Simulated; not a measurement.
# Where V_Li (site 1) puts its levels in the gap of Li5SbO5 (C2/m)

Wanted: the transition levels of a vacancy in Li5SbO5 (C2/m), from a cell of 88 host atoms with 1 Li taken out.

Program: an electronic-structure code. Level of theory: place-levels on PBEsol runs: charge-transition levels and formation energies with image-charge correction and potential alignment at the atomic sites. Results are calculated unless marked as measured.

## Step 1: The starting structure

The cell holds 87 atoms: 39 Li, 8 Sb and 40 O. Cell: a = 10.478 Å, b = 10.478 Å, c = 11.601 Å, α = 107.4°, β = 107.4°, γ = 45.2°. It derives from Li5SbO5 (space group C2/m). Nearest the centre at fractional (0.656, 0.656, 0.570): O73 at 2.00 Å, O66 at 2.05 Å, O44 at 2.05 Å, O86 at 2.07 Å, O84 at 2.22 Å, Li25 at 2.62 Å, Li47 at 2.62 Å, Li60 at 2.67 Å.

As a file:

```xyz
87
Lattice="9.6725 -4.0286 -0.0043 9.6725 4.0286 -0.0043 -3.7619 0.0000 10.9737" Properties=species:S:1:pos:R:3 pbc="T T T"
Li    1.5529    0.0000    3.6041
Li   -0.9405    0.0000    2.7434
Li    5.0423    0.0000    4.7159
Li    2.7493    0.0000    0.7667
Li    6.2387    0.0000    1.8784
Sb    0.0000    0.0000    0.0000
O    -0.1504    0.0000    4.5302
O     4.8363    0.0000   -0.0021
O     6.8633    0.0000    3.7355
O     0.9282    0.0000    1.7471
O     7.9420    0.0000    0.9524
Li   -0.3281    0.0000    9.0909
Li   -2.8214    0.0000    8.2302
Li    3.1614    0.0000   10.2027
Li    0.8683    0.0000    6.2535
Li    4.3578    0.0000    7.3653
Sb   -1.8809    0.0000    5.4868
O    -2.0313    0.0000   10.0170
O     2.9553    0.0000    5.4847
O     4.9824    0.0000    9.2223
O    -0.9527    0.0000    7.2339
O     6.0611    0.0000    6.4392
Li    6.3891    2.0143    3.6020
Li    3.8958    2.0143    2.7413
Li    9.8786    2.0143    4.7137
Li    7.5855    2.0143    0.7645
Li   11.0750    2.0143    1.8763
Sb    4.8363    2.0143   -0.0021
O     4.6858    2.0143    4.5281
O     9.6725    2.0143   -0.0043
O    11.6996    2.0143    3.7333
O     5.7645    2.0143    1.7450
O    12.7783    2.0143    0.9502
Li    4.5082    2.0143    9.0888
Li    2.0149    2.0143    8.2281
Li    7.9977    2.0143   10.2006
Li    5.7046    2.0143    6.2514
Li    9.1941    2.0143    7.3631
Sb    2.9553    2.0143    5.4847
O     2.8049    2.0143   10.0149
O     7.7916    2.0143    5.4826
O     9.8187    2.0143    9.2202
O     3.8836    2.0143    7.2318
O    10.8974    2.0143    6.4371
Li    6.3891   -2.0143    3.6020
Li    3.8958   -2.0143    2.7413
Li    9.8786   -2.0143    4.7137
Li    7.5855   -2.0143    0.7645
Li   11.0750   -2.0143    1.8763
Sb    4.8363   -2.0143   -0.0021
O     4.6858   -2.0143    4.5281
O     9.6725   -2.0143   -0.0043
O    11.6996   -2.0143    3.7333
O     5.7645   -2.0143    1.7450
O    12.7783   -2.0143    0.9502
Li    4.5082   -2.0143    9.0888
Li    2.0149   -2.0143    8.2281
Li    7.9977   -2.0143   10.2006
Li    5.7046   -2.0143    6.2514
Li    9.1941   -2.0143    7.3631
Sb    2.9553   -2.0143    5.4847
O     2.8049   -2.0143   10.0149
O     7.7916   -2.0143    5.4826
O     9.8187   -2.0143    9.2202
O     3.8836   -2.0143    7.2318
O    10.8974   -2.0143    6.4371
Li   11.2254    0.0000    3.5999
Li    8.7321    0.0000    2.7391
Li   14.7149    0.0000    4.7116
Li   12.4218    0.0000    0.7624
Li   15.9112    0.0000    1.8742
Sb    9.6725    0.0000   -0.0043
O     9.5221    0.0000    4.5259
O    14.5088    0.0000   -0.0064
O    16.5359    0.0000    3.7312
O    10.6008    0.0000    1.7428
O    17.6145    0.0000    0.9481
Li    9.3445    0.0000    9.0867
Li    6.8511    0.0000    8.2260
Li   12.8339    0.0000   10.1984
Li   14.0303    0.0000    7.3610
Sb    7.7916    0.0000    5.4826
O     7.6412    0.0000   10.0127
O    12.6279    0.0000    5.4804
O    14.6549    0.0000    9.2180
O     8.7198    0.0000    7.2296
O    15.7336    0.0000    6.4349
```

Screening for the image-charge correction: ε∞ = (3.28, 3.42, 3.24), ε0 = principal values (10.17, 11.71, 14.19), from a response run on this crystal (DFPT, PBEsol) at that run's own cell.

The cell's shortest repeat is 8.1 Å.

## Step 2: What was run first

Levels follow from differences of total energies between charge states, each relaxed by itself.

Random displacements of about 0.05 Å break the site symmetry at the start, so that the relaxation can reach a distorted minimum if there is one. Forces are taken at one point at (¼, ¼, ¼). The cell holds 1 electron more than the neutral one, with a uniform background that keeps it neutral on the whole.

The sampling was tested on the host first: at the k-points planned (1x1x1 shifted 0.25 0.25 0.25) its energy lies -0.001 eV an atom from the dense-mesh value, under the bound of 0.02 eV set for this test; that bounds the host's error, not the defect's.

One state's input; the others differ in charge, spin, start and seed, and in occupations where the table says so.

Input file qm1.relax/input.yaml:

```yaml
crystal:
  lattice:
    - [4.83626049, -2.01428815, -0.002135]
    - [4.83626049, 2.01428815, -0.002135]
    - [-1.88092547, 0.0, 5.48682516]
  atoms:
    - { symbol: Li, position: [0.28832333, 0.28832333, 0.65709259] }
    - { symbol: Li, position: [0.0, 0.0, 0.5] }
    - { symbol: Li, position: [0.6885477, 0.6885477, 0.86002782] }
    - { symbol: Li, position: [0.3114523, 0.3114523, 0.13997218] }
    - { symbol: Li, position: [0.71167667, 0.71167667, 0.34290741] }
    - { symbol: Sb, position: [0.0, 0.0, 0.0] }
    - { symbol: O, position: [0.14502679, 0.14502679, 0.82576217] }
    - { symbol: O, position: [0.5, 0.5, 0.0] }
    - { symbol: O, position: [0.84208943, 0.84208943, 0.68146151] }
    - { symbol: O, position: [0.15791057, 0.15791057, 0.31853849] }
    - { symbol: O, position: [0.85497321, 0.85497321, 0.17423783] }
  supercell: [2, 2, 2]
  defects: [{ vacancy: 80 }]
total_charge: -1
basis:
  ecutwfc: 420
  xc_grid: 2
hamiltonian:
  xc: pbesol
kpoints:
  mp_grid: { grid: [1, 1, 1], shift: [0.25, 0.25, 0.25] }
scf:
  occupations: { method: fixed }
  max_iter: 80
output:
  forces: true
  charged_corrections:
    epsilon: [3.28, 3.42, 3.24]
    static_epsilon: [[14.06, 0.0, 0.71], [0.0, 11.71, 0.0], [0.71, 0.0, 10.3]]
relax:
  f_tol: 0.02
  max_steps: 80
  random_displacement: { amplitude: 0.05, seed: 3415 }
checkpoint:
  write: "../qm1.relax.run"
  compress: false
  write_wavefunctions: true
  write_every: 100000
```

Launch:

```console
dft run input.yaml --threads 4 --pin off --max-ram 7536MiB --backend cpu --events-out ev --progress --plain --runs-dir out
```

Defect states can disperse in a cell of this size, so the energy is taken again at a 2×2×2 shifted mesh, on the relaxed structure.

The run of this state that the levels use, under PBEsol:

Input file qm1.point/input.yaml:

```yaml
crystal:
  checkpoint: "../qm1.relax.run"
  host: checkpoint
total_charge: -1
basis:
  ecutwfc: 420
  xc_grid: 2
hamiltonian:
  xc: pbesol
kpoints:
  mp_grid: { grid: [2, 2, 2], shift: [0.5, 0.5, 0.5] }
scf:
  occupations: { method: fermi_dirac, width: 0.01 }
  max_iter: 80
output:
  forces: true
  eigenvalues: true
  charged_corrections:
    epsilon: [3.28, 3.42, 3.24]
    static_epsilon: [[14.06, 0.0, 0.71], [0.0, 11.71, 0.0], [0.71, 0.0, 10.3]]
    defect_position: [0.655726, 0.655726, 0.569986]
  eigenstates: { localisation: true }
  populations: true
  band_densities: [{ bands: [v1, v1] }, { bands: [c1, c1] }]
  write_density: true
  write_potential: true
  volumetric_format: npy
  elf: true
checkpoint:
  read: "../qm1.relax.run"
  write: "../qm1.point.run"
  compress: false
  write_wavefunctions: false
  write_every: 100000
```

Relaxations under PBEsol at one point at (¼, ¼, ¼); times on 4 threads of Arm Neoverse V1, shared host:

| charge | moment (μB) | occupations | outcome | steps | largest displacement against the far atoms (Å) | time |
| --- | --- | --- | --- | --- | --- | --- |
| −1 | 0 | fixed | converged | 9 | 0.24 | 2.3 min |
| 0 | 1 | fixed | converged | 19 | 0.20 | 12 min |
| +1 | 0 | fixed | not converged | - | - | 64 s |
| +1 | 0 | fermi-dirac | converged | 15 | 0.19 | 4.6 min |
| +1 | 2 | fixed | converged | 10 | 0.18 | 10 min |

Single points under PBEsol at a 2×2×2 shifted mesh; times on 4 threads of Arm Neoverse V1, shared host:

| charge | moment (μB) | occupations | outcome | time |
| --- | --- | --- | --- | --- |
| −1 | 0 | fermi-dirac | converged | 2.2 min |
| 0 | 1 | fermi-dirac | converged | 5.8 min |
| +1 | 0 | fermi-dirac | converged | 2.6 min |
| +1 | 2 | fermi-dirac | converged | 7.2 min |

Distances (Å) from the ideal centre to the nearest atoms after relaxation with PBEsol:

| charge | moment (μB) | 1. | 2. | 3. | 4. | 5. | 6. |
| --- | --- | --- | --- | --- | --- | --- | --- |
| −1 | 0 | O 2.09 | O 2.22 | O 2.22 | O 2.23 | O 2.36 | Li 2.51 |
| 0 | 1 | O 2.11 | O 2.19 | O 2.21 | O 2.22 | O 2.39 | Li 2.53 |
| +1 | 0 | O 2.10 | O 2.20 | O 2.20 | O 2.21 | O 2.39 | Li 2.54 |
| +1 | 2 | O 2.09 | O 2.20 | O 2.20 | O 2.21 | O 2.39 | Li 2.55 |

## Step 3: place-levels, PBEsol

A charged cell interacts with its images and the background, and its potential has another zero than the host's. place-levels removes the first by a point-charge model, screened by the static dielectric constant since the ions have relaxed around the charge, and the second by comparing potentials at atoms far from the defect.

The host is a run of the defect-free crystal in the same cutoffs, grids and k-points, so that basis and sampling errors cancel in part in the differences. The host is run in a cell of 11 atoms on a matching mesh. Its band edges are searched through the zone by a band path, so the gap is smaller than, or equal to, that on the mesh. Chemical potentials are energies per atom of Li (bcc), run with the same functional and cutoff.

Input file levels.point.yaml:

```yaml
host:
  run: host.point.run
states: [qm1.point.run, q0_M1.point.run, qp1.point.run, qp1_M2.point.run]
geometry_from:
  qm1.point.run: qm1.relax.run
  q0_M1.point.run: q0_M1.relax.run
  qp1.point.run: qp1.relax_smeared.run
  qp1_M2.point.run: qp1_M2.relax.run
  host.point.run: host.relax.run
chemical_potentials:
  Li:
    energy: -202.99658
    dataset: "<sha256 of the dataset>"
epsilon: [3.28, 3.42, 3.24]
static_epsilon:
  - [14.06, 0.0, 0.71]
  - [0.0, 11.71, 0.0]
  - [0.71, 0.0, 10.3]
vertical:
  - { from: qm1.point.run, to: qm1.point_neutral.run }
  - { from: qp1.point.run, to: qp1.point_neutral.run }
  - { from: qp1_M2.point.run, to: qp1_M2.point_neutral.run }
```

Launch:

```console
dft place-levels levels.point.yaml -- --threads 4 --pin off --max-ram 7536MiB
```

Numbers of over 12 decimals in the logs are rounded to 6 here.

The program printed:

```text
[... repeated set-up lines and file paths are left out, and long positions are rounded to six places ...]
(+1/0) 0.000 eV above the valence edge (-0.202 eV without the band-filling correction), 3.125 eV under the conduction edge
(0/-1) 0.134 eV above the valence edge, 2.991 eV under the conduction edge
formation energy of charge +1: +4.421 eV with the Fermi level at the valence edge
formation energy of charge 0: +4.421 eV with the Fermi level at the valence edge
formation energy of charge -1: +4.555 eV with the Fermi level at the valence edge
vertical -1 to 0: no energy, since no alignment is typed
  the change from vertical[0].from (qm1.point.run) to vertical[0].to (qm1.point_neutral.run): by its potential at epsilon [3.28, 3.42, 3.24] it stands at 0.495 0.498 0.494, with an rms radius of about 4.1 Å (2.3 2.3 2.5 Å across the planes of the cell's [...]
vertical +1 to 0: no energy, since no alignment is typed
  the change from vertical[1].from (qp1.point.run) to vertical[1].to (qp1.point_neutral.run): by its potential at epsilon [3.28, 3.42, 3.24] it stands at 0.015 0.028 0.489, with an rms radius of about 6.1 Å (3.1 3.4 4.1 Å across the planes of the cell's [...]
vertical +1 to 0: no energy, since no alignment is typed
  the change from vertical[2].from (qp1_M2.point.run) to vertical[2].to (qp1_M2.point_neutral.run): by its potential at epsilon [3.28, 3.42, 3.24] it stands at 0.485 0.505 0.510, with an rms radius of about 5.5 Å (3.1 2.8 3.7 Å across the planes of the cell's [...]
  edges by pbesol, gap 3.125 eV; the host is sampled to repeats of 16.11 Å
  the defect's cells are sampled to repeats of 16.11 Å, like sampling
  charge +1: -81682.3550 eV with its correction of -0.026 eV, at epsilon [[14.06, 0, 0.71], [0, 11.71, 0], [0.71, 0, 10.3]], aligned at sites: -0.2000 eV, mean over 61 atomic sites at or beyond 4.03 Å from the host's site at [0.6557, 0.6557, 0.5700] by the [...]
  states[3] (qp1_M2.point.run): levels filled in part (TS 0.013 eV): its energy is of no whole electron's
  charge 0: +0.000 eV for its dipole among its images, +0.000 omitted
  states[1] (q0_M1.point.run): levels filled in part (TS 0.009 eV): its energy is of no whole electron's
  charge -1: -81672.4052 eV with its correction of +0.251 eV, at epsilon [[14.06, 0, 0.71], [0, 11.71, 0], [0.71, 0, 10.3]], aligned at sites: -0.0767 eV, mean over 61 atomic sites at or beyond 4.03 Å from the host's site at [0.6557, 0.6557, 0.5700] by the [...]
  charge +1: states[2] (qp1.point.run) stands 0.023 eV higher, with a moment of 0.00 μB against 2.00
  states[2] (qp1.point.run): levels filled in part (TS 0.022 eV): its energy is of no whole electron's
  of states[3] (qp1_M2.point.run): it parts from the run at its places by a charge that spreads by about 3.1 Å along one vector (1.3 Å or more is wide), by its potential at epsilon [3.28, 3.42, 3.24], taken for that of held ions (one typed too small widens [...]
  of states[1] (q0_M1.point.run): its displacements don't fall off away from the defect: farther atoms stand 0.065 Å off the host's places. [...]
  of states[0] (qm1.point.run): it parts from the run at its places by a charge that spreads by about 2.3 Å along one vector (1.3 Å or more is wide), by its potential at epsilon [3.28, 3.42, 3.24], taken for that of held ions (one typed too small widens it), [...]
  of states[2] (qp1.point.run): it parts from the run at its places by a charge that spreads by about 3.4 Å along one vector (1.3 Å or more is wide), by its potential at epsilon [3.28, 3.42, 3.24], taken for that of held ions (one typed too small widens it), [...]
  of vertical[0].from (qm1.point.run): its displacements don't fall off away from the defect: farther atoms stand 0.083 Å off the host's places. [...]
  vertical[0].to (qm1.point_neutral.run): levels filled in part (TS 0.010 eV): its energy is of no whole electron's
  of vertical[0].to (qm1.point_neutral.run): its displacements don't fall off away from the defect: farther atoms stand 0.083 Å off the host's places. [...]
  vertical[1].from (qp1.point.run): levels filled in part (TS 0.022 eV): its energy is of no whole electron's
  of vertical[1].from (qp1.point.run): its displacements don't fall off away from the defect: farther atoms stand 0.017 Å off the host's places. [...]
  vertical[1].to (qp1.point_neutral.run): levels filled in part (TS 0.009 eV): its energy is of no whole electron's
  of vertical[1].to (qp1.point_neutral.run): its displacements don't fall off away from the defect: farther atoms stand 0.017 Å off the host's places. [...]
  vertical[2].from (qp1_M2.point.run): levels filled in part (TS 0.013 eV): its energy is of no whole electron's
  of vertical[2].from (qp1_M2.point.run): its displacements don't fall off away from the defect: farther atoms stand 0.048 Å off the host's places. [...]
  vertical[2].to (qp1_M2.point_neutral.run): levels filled in part (TS 0.009 eV): its energy is of no whole electron's
  of vertical[2].to (qp1_M2.point_neutral.run): its displacements don't fall off away from the defect: farther atoms stand 0.048 Å off the host's places. [...]
```

It took 0.55 s on 4 threads of Arm Neoverse V1, shared host.

Under PBEsol the gap is 3.13 eV, (+1/0) 0.00 (with band filling), (0/−1) 0.13 eV.

(Part 1 of 2 ends here.)

[Logs are printed without paths, hosts, clocks, repeated set-up lines and the standing remarks that a program may print on its own settings, such as how far it seeks lower states.]

[Hosts, paths, dates, database ids (printed as entryN), source tags and the programs' standing remarks are cut or masked in the printed files.]

[Where a table of states has a column of steps, it counts the stored structures, which are thinned; the runs took as many ionic steps or more.]

[A defect's name tells the site on which it was built; relaxed atoms can leave that site.]

[For some hosts the program warned that the k-mesh of the response run may be too coarse for force constants and the static dielectric constant; such warnings are not shown here.]
